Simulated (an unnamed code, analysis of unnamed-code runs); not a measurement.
# LaScO3 (Pnma), V_O hop (3.0 Å): barriers by charge state

One jump of O in LaScO3 (Pnma) at several charges. The case: V_O hop (3.0 Å).

Method: migration barriers of one hop by charge state from climbing-image bands, PBE; no image-charge correction, which largely cancels along a path, in analysis of the unnamed code runs 0.2.0.

## (1) The structure

The cell holds 39 atoms: 8 La, 8 Sc and 23 O. Cell: a = 9.939 Å, b = 8.156 Å, c = 10.018 Å, α = 65.4°, β = 48.2°, γ = 66.4°. It derives from LaScO3 (space group Pnma). Nearest the centre at fractional (0.441, 0.258, 0.657): Sc11 at 1.47 Å, O34 at 1.52 Å, La2 at 2.18 Å, O24 at 2.55 Å, O32 at 2.63 Å, O18 at 2.78 Å, Sc10 at 3.08 Å, La6 at 3.19 Å.

Structure file:

```xyz
39
Lattice="0.0000 8.1438 5.6979 5.8350 0.0000 5.6979 5.8350 8.1438 0.0000" Properties=species:S:1:pos:R:3 pbc="T T T"
La    5.5683    2.0360    5.7653
La    5.5683   10.1798    5.7653
La    3.1842    6.1079    2.9164
La    9.0191   14.2517    8.6143
La    2.6508    2.0360    2.7815
La    8.4858   10.1798    8.4794
La    6.1017    6.1079    5.6304
La    6.1017   14.2517    5.6304
Sc    8.7525    8.1438    5.6979
Sc    2.9175    8.1438    5.6979
Sc    5.8350    8.1438    2.8489
Sc    5.8350    8.1438    8.5468
Sc    5.8350    4.0719    2.8489
Sc    0.0000    4.0719    2.8489
Sc    2.9175    4.0719    0.0000
Sc    2.9175    4.0719    5.6979
O     8.9568   10.1798    5.1217
O     3.1218   10.1798    5.1217
O     5.6307    6.1079    2.2728
O     5.6307    6.1079    7.9707
O     6.0393   10.1798    9.1230
O     8.5481    6.1079    6.2741
O     2.7132    6.1079    6.2741
O     7.5660    7.7053    4.0086
O     1.7310    7.7053    4.0086
O     1.1864    0.4385    1.1597
O     7.0214    8.5823    6.8576
O     4.6485    4.5104    4.5382
O     4.6485   12.6542    4.5382
O     4.1039    3.6334    1.6893
O     9.9389   11.7773    7.3872
O     9.9389    8.5823    7.3872
O     4.1039    8.5823    7.3872
O     4.6485    7.7053    4.5382
O    10.4835   15.8492   10.2361
O     7.0214    3.6334    6.8576
O     7.0214   11.7773    6.8576
O     1.7310    4.5104    4.0086
O     7.5660   12.6542    9.7065
```

The cell's shortest repeat is 8.2 Å.

## (2) The bands

Climbing-image bands with the unnamed code at the zone centre alone, on 4 threads of Arm Neoverse N1, shared host:

| charge | moment (μB) | images | iterations | energies along the band (eV) | time |
| --- | --- | --- | --- | --- | --- |
| +2 | 0 | 5 | 15 | 0.00, 0.22, 0.75, 1.03, 0.78, 0.33, 0.16 | 8.6 min |
| 0 | 0 | 5 | 22 | 0.00, 0.30, 1.06, 1.79, 1.08, 0.07, -0.24 | 11 min |

## (3) Barriers and rates

Arrhenius rates with an assumed prefactor of 1e13 per second. The hop rate by temperature:

| temperature (K) | charge +2 (1/s) | charge +0 (1/s) |
| --- | --- | --- |
| 200 | 1.1e-13 | 6.0e-33 |
| 300 | 4.8e-5 | 7.1e-18 |
| 400 | 1.03 | 2.5e-10 |
| 600 | 21919 | 0.00845 |
| 800 | 3.2e6 | 49.6 |
| 1000 | 6.4e7 | 9039 |

## (4) What came out

| Quantity | Value |
| --- | --- |
| barrier at charge plus 2 | 1.03 eV |
| barrier at charge 0 | 1.79 eV |

The barrier is lowest at charge +2 (1.03 eV) and highest at 0 (1.79 eV). No image-charge correction is applied. The order of the top as a saddle was not checked for all atoms, so a bent path could be lower. What this leaves open: sampling at the zone centre alone can move energies of charged and open-shell states by tenths of an eV or more in cells of this size; periodic copies of the defect are only 8.2 Å apart; spin–orbit coupling, which can matter with heavy atoms, is left out.

[Logs are printed without paths, hosts, clocks, repeated set-up lines and the standing remarks that a program may print on its own settings, such as how far it seeks lower states.]

[Hosts, paths, dates, database ids (printed as entryN), source tags and the programs' standing remarks are cut or masked in the printed files.]
